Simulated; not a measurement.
# AlN (F-43m): Al_N, q = +1, part 2 of 2

How does the lattice of AlN (F-43m) respond to Al_N at charge +1, and which states lie at the filling edge? The model is a cell of 54 host atoms with 1 N taken out and 1 Al put in.

Plane-wave PAW DFT, r2SCAN; relaxation and single points of a defect supercell at fixed charge in a uniform background.

So far: Starting point; Geometry, r2SCAN.

## 3. Single point on the relaxed structure

Level of this step: plane-wave PAW DFT, r2SCAN; single point of a charged defect supercell on the structure relaxed with r2SCAN; PAW set soft_1.

Defect states can disperse in a cell of this size, so the energy is taken again at a 2×2×2 shifted mesh, on the relaxed structure. This run also reports how far each state near the gap is spread, and the spin density at the nuclei.

The sampling is now a 2×2×2 shifted mesh.

Contents of qp1_M1.point/input.yaml:

```yaml
crystal:
  checkpoint: "../qp1_M1.relax.run"
  host: checkpoint
total_charge: 1
basis:
  ecutwfc: 500
  xc_grid: 2
hamiltonian:
  xc: r2scan
  pseudopotentials: { kind: paw, paw: { folder: soft_1 } }
kpoints:
  mp_grid: { grid: [2, 2, 2], shift: [0.5, 0.5, 0.5] }
magnetization:
  spin_polarized: true
  initial_magnetization: 1
  spin_locking: { lock_magnetization: hard }
scf:
  occupations: { method: fermi_dirac, width: 0.01 }
  max_iter: 80
output:
  forces: true
  eigenvalues: true
  charged_corrections:
    epsilon: 4.64
    static_epsilon: 8.51
    defect_position: [0.416667, 0.416667, 0.416667]
  eigenstates: { localisation: true }
  populations: true
  efg: {}
checkpoint:
  read: "../qp1_M1.relax.run"
  write: "../qp1_M1.point.run"
  compress: false
  write_wavefunctions: false
  write_every: 100000
```

Command:

```sh
$ dft run input.yaml --threads 4 --pin off --max-ram 7536MiB --backend cpu --events-out ev --progress --plain --runs-dir out
```

Numbers of over 12 decimals in the logs are rounded to 6 here.

Log:

```text
[...]
crystal.checkpoint: the structure is that of <dir>, a `relax` run, at its step 9: its result, under r2scan at a charge of 1 e; 54 atoms read, 0 with a starting moment; crystal.structure_sha256 for this input is
[...]
Crystal: 54 atoms, lattice volume = 563.102 Å³
Basis set: ecut = 500 eV, 14331 PW (Γ), exchange–correlation on 144×144×144 points (8 copies of the dense FFT grid, shifted against one another)
Bands: 161, of which v1, the nominal top of the filled ones, is band 107 counted from 1 (106 counted from 0)
Symmetry: 1 space group operations
[...]
k-points: 4 of 8 (time reversal used)
[...]
Stability of the state it starts from, as read at its close in the collinear treatment: not read, because the mixer in use, unlike msr1, does not test its closes by its own steps (another_mixer); its run was given moments
Starting moments: Σ|m| = 1 μB on 54 of 54 sites; this step starts from the density that it was given
[...]
SCF iter  15: F=-25220.310363 eV  HF=-25220.310363 eV  |F-HF|=3.24e-9  |Δ(HF+E_count)|=   5.38e-8  Δρ=6.46e-7 (↑5.54e-7 ↓6.46e-7)  dr2=4.61e-9  dr2_τ=3.40e-11  dr2_m=5.59e-10  M=1.000 μB ∫|m|=2.376 μB  ethr=9.77e-12  ⟨swp⟩=5.0  Hψ=4698  notcnv=0
SCF 1 converged in 15 iterations: F = -25220.310363 eV  dr2 = 4.61e-9
[...]
this state was not tested for a lower state beside it, because the mixer in use, unlike msr1, does not test its closes by its own steps (another_mixer; see scf.mixing.algorithm and scf.lower_state_search)
SCF converged after 15 iterations
Magnetization: 1.0000 μB (107.0000 up, 106.0000 down)
Absolute magnetization: 2.4005 μB (∫|ρ↑−ρ↓|, with the PAW one-centre terms)
[...]
Per-site moments (μB) at R_I (Å): [(1.84471101820225e-5, 0.779141), (-0.000257983, 0.778366), (-0.000609151, 0.764331), [... 51 left out ...]
Free energy (F): -25220.310363 eV
[...]
Internal energy: -25220.310363 eV  (E = F + TS)
E sigma→0 (E₀):  -25220.310363 eV
Fermi energy:    9.708679 (↑ 9.678546, ↓ 9.767679) eV
[...]
--- Forces (eV/Å), atoms counted from 1 ---
  atom   1  Al     0.05887527     0.05233230     0.05282702
  atom   2  N     -0.03670297    -0.01680389    -0.01473537
  [... 9 atoms left out ...]
  atom  12  N     -0.04031794    -0.01651616    -0.08235422
  [... 3 atoms left out ...]
  atom  16  N     -0.03987175    -0.08159918    -0.01639003
  [... 10 atoms left out ...]
  atom  27  Al    -0.13081407    -0.10064663    -0.10172747
  atom  28  Al     0.03000118     0.13053431     0.12408459
  atom  29  Al     0.08685504    -0.07997102    -0.07712160
  atom  30  N     -0.09723184    -0.05960389     0.02749587
  [... 2 atoms left out ...]
  atom  33  Al     0.08540289    -0.07230675    -0.07447508
  [... 6 atoms left out ...]
  atom  40  N     -0.03259295     0.01196369    -0.04340206
  [... 3 atoms left out ...]
  atom  44  N     -0.03356937    -0.04387056     0.01075247
  atom  45  Al    -0.16594190    -0.04162227    -0.04016788
  [... 9 atoms left out ...]
  max |Σ_I F_I| component: 1.38e-2 eV/Å
--- PAW observables at the nuclei: V_zz in 10²¹ V/m², potentials from the cell's mean, atoms counted from 1 ---
  [... 22 lines on atoms farther from the defect left out ...]
  atom  12  N  V_zz =    +1.053988   η = 0.3641   by run symmetry: allowed
            electrostatic potential = -516.676912 V   contact ρ = 1411.325659 e/Å³   contact ρ_s (e/Å³): all electrons +0.025622, valence +0.037852
  [... 6 lines on atoms farther from the defect left out ...]
  atom  16  N  V_zz =    +1.062436   η = 0.3728   by run symmetry: allowed
[...]
atom  27  Al V_zz =    +2.247420   η = 0.0462   by run symmetry: allowed
[...]
atom  28  Al V_zz =    +1.503518   η = 0.9955   by run symmetry: allowed
[...]
atom  29  Al V_zz =    +3.098544   η = 0.1329   by run symmetry: allowed
[...]
atom  30  N  V_zz =    +1.213522   η = 0.7480   by run symmetry: allowed
[...]
atom  33  Al V_zz =    +3.115294   η = 0.1217   by run symmetry: allowed
[...]
atom  40  N  V_zz =    +1.059563   η = 0.2839   by run symmetry: allowed
[...]
atom  44  N  V_zz =    +1.055110   η = 0.2741   by run symmetry: allowed
[...]
atom  45  Al V_zz =    +3.413009   η = 0.1664   by run symmetry: allowed
[...]
--- Charged-cell corrections in eV (Makov–Payne, q = +1.000 e, ε = 4.640 of the electrons, 8.510 with the ions) ---
[...]
E_corr1          = +0.542727  (monopole, q²α_M/2εL)
  F Makov-Payne    = n/a  (the rows are of the electrons' constant alone; dft place-levels tells what screens the charge)
[...]
--- Band table (eV; the first three rows and the last of 8) ---
[...]
[... further k-points left out ...]
--- Löwdin populations: 54 sites ---
  site symbol       q [e]    m [muB]
     0     Al      1.8728    -0.0001
     1      N      6.0274    -0.0003
  [... 9 atoms left out ...]
    11      N      6.0256     0.0113
  [... 3 atoms left out ...]
    15      N      6.0257     0.0130
  [... 10 atoms left out ...]
    26     Al      2.0929     0.0849
    27     Al      3.0252     0.4708
    28     Al      2.0696     0.1701
    29      N      6.0335     0.0701
  [... 2 atoms left out ...]
    32     Al      2.0693     0.1718
  [... 6 atoms left out ...]
    39      N      6.0254    -0.0267
  [... 3 atoms left out ...]
    43      N      6.0253    -0.0283
    44     Al      2.0602    -0.2018
  [... 9 atoms left out ...]
  spilling = 0.008224 (of n_electrons = 213.000000)
```

It took 5.1 min on 4 threads of AMD EPYC 7571, shared host; peak memory 3 GiB; 20 min of CPU time.

Under r2SCAN at a 2×2×2 shifted mesh the largest force component on this structure is 0.17 eV/Å, so it isn't at rest in these settings.

States next to the filling edge at the first k-point, on the run's own zero (eigenstates.tsv). The participation number counts the atoms that a state is spread over, of 54; bands count from 0.

```csv
spin,band,energy (eV),occupation,participation,largest share on,share
down,100,6.444,1.00,29.3,N18,0.07
down,101,6.468,1.00,31.4,N54,0.06
down,102,6.470,1.00,23.5,Al28,0.12
down,103,6.695,1.00,20.9,N36,0.11
down,104,6.696,1.00,21.4,N48,0.10
down,105,9.381,1.00,6.5,Al28,0.33
down,106,10.501,0.00,7.4,Al28,0.32
down,107,10.701,0.00,6.8,Al28,0.33
down,108,11.376,0.00,37.9,Al27,0.05
down,109,11.648,0.00,34.4,Al45,0.08
down,110,11.655,0.00,36.0,Al29,0.07
up,101,6.439,1.00,29.1,N50,0.07
up,102,6.447,1.00,30.7,N18,0.07
up,103,6.688,1.00,20.6,N52,0.10
up,104,6.689,1.00,20.8,N36,0.11
up,105,9.113,1.00,6.5,Al28,0.33
up,106,9.321,1.00,6.5,Al28,0.32
up,107,10.528,0.00,6.6,Al28,0.33
up,108,11.360,0.00,37.8,Al27,0.06
up,109,11.621,0.00,35.2,Al33,0.08
up,110,11.626,0.00,36.1,Al45,0.07
up,111,12.039,0.00,29.7,Al27,0.10
```

Under r2SCAN at the first k-point of a 2×2×2 shifted mesh, the highest filled state is spin down, spread over 7 of 54 atoms, and the lowest empty one, 1.12 eV above it, is spin down, spread over 7 of 54 atoms.

Valence electrons by atom (Löwdin), nearest atoms first, with the excess over far atoms of the same element, which can also hold differences between inequivalent host sites (the log counts sites from 0):

```csv
atom,distance from the centre (Å),electrons,excess
Al28,0.01,3.025,1.143
Al27,2.27,2.093,0.210
Al29,2.28,2.070,0.187
Al33,2.28,2.069,0.187
Al45,2.29,2.060,0.178
N40,3.13,6.025,-0.012
N12,3.14,6.026,-0.012
N44,3.14,6.025,-0.012
```

The largest moments in the atoms' spheres: Al28 0.14, N30 0.06, N34 0.06, N32 0.06, N24 0.06, N46 -0.05 μB.

From the caveats of place-levels on the r2SCAN run of this state at a 2×2×2 shifted mesh, each cut to its opening words:

- charge +1 (1 μB): flagged: stability check not made

## 4. Outcome

| Item | Value |
| --- | --- |
| charge | +1 |
| total moment | 1.00 μB, locked in the input |
| energy gained in the first finished relaxation of this state as set up | 9.80 eV, from the randomly displaced start |
| largest displacement from the ideal sites | 0.40 Å |
| neighbours of Al28 | Al 2.26, Al 2.28, Al 2.29, Al 2.29, N 3.13, N 3.13, N 3.14, N 3.14, N 3.15, N 3.15, N 3.16, N 3.16, N 3.16, N 3.16 Å |
| move of Al28 off its site | 0.01 Å |
| highest filled state at the first k-point | spin down, spread over 7 of 54 atoms |
| lowest empty state at the first k-point | 1.12 eV above it, spin down, spread over 7 of 54 atoms |

At charge +1 the cell relaxes by 9.80 eV from its start (a figure that depends in part on that start) in its first finished relaxation; after the last one (r2SCAN) atoms stand up to 0.40 Å from the ideal sites; at the first k-point the highest filled state is spread over 7 of 54 atoms and the lowest empty one lies 1.12 eV above it. place-levels (r2SCAN) holds charge +1 at 1 μB, and puts (+2/+1) at 3.09 eV (no change of the lowest state) and (+1/0) at 2.88 eV (no change of the lowest state) above the valence top, with a gap of 3.92 eV. The energy fell by 9.796 eV from the randomly displaced start; against the sites as typed, Al45 ends farthest off, by 0.40 Å, once the mean shift is taken out. Against a neutral run at the same places, place-levels reads the difference in charge as narrow (0.90 Å where it is widest against the cell, wide from 1.31 Å); the carrier so read can be that of either run. Limits: r2SCAN makes the gap too small and tends to spread out bound carriers; force components of up to 0.17 eV/Å remain in a run at the final settings.

[Logs are printed without paths, hosts, clocks, repeated set-up lines and the standing remarks that a program may print on its own settings, such as how far it seeks lower states.]

[Hosts, paths, dates, database ids (printed as entryN), source tags and the programs' standing remarks are cut or masked in the printed files.]

[A defect's name tells the site on which it was built; relaxed atoms can leave that site.]

[For some hosts the program warned that the k-mesh of the response run may be too coarse for force constants and the static dielectric constant; such warnings are not shown here.]
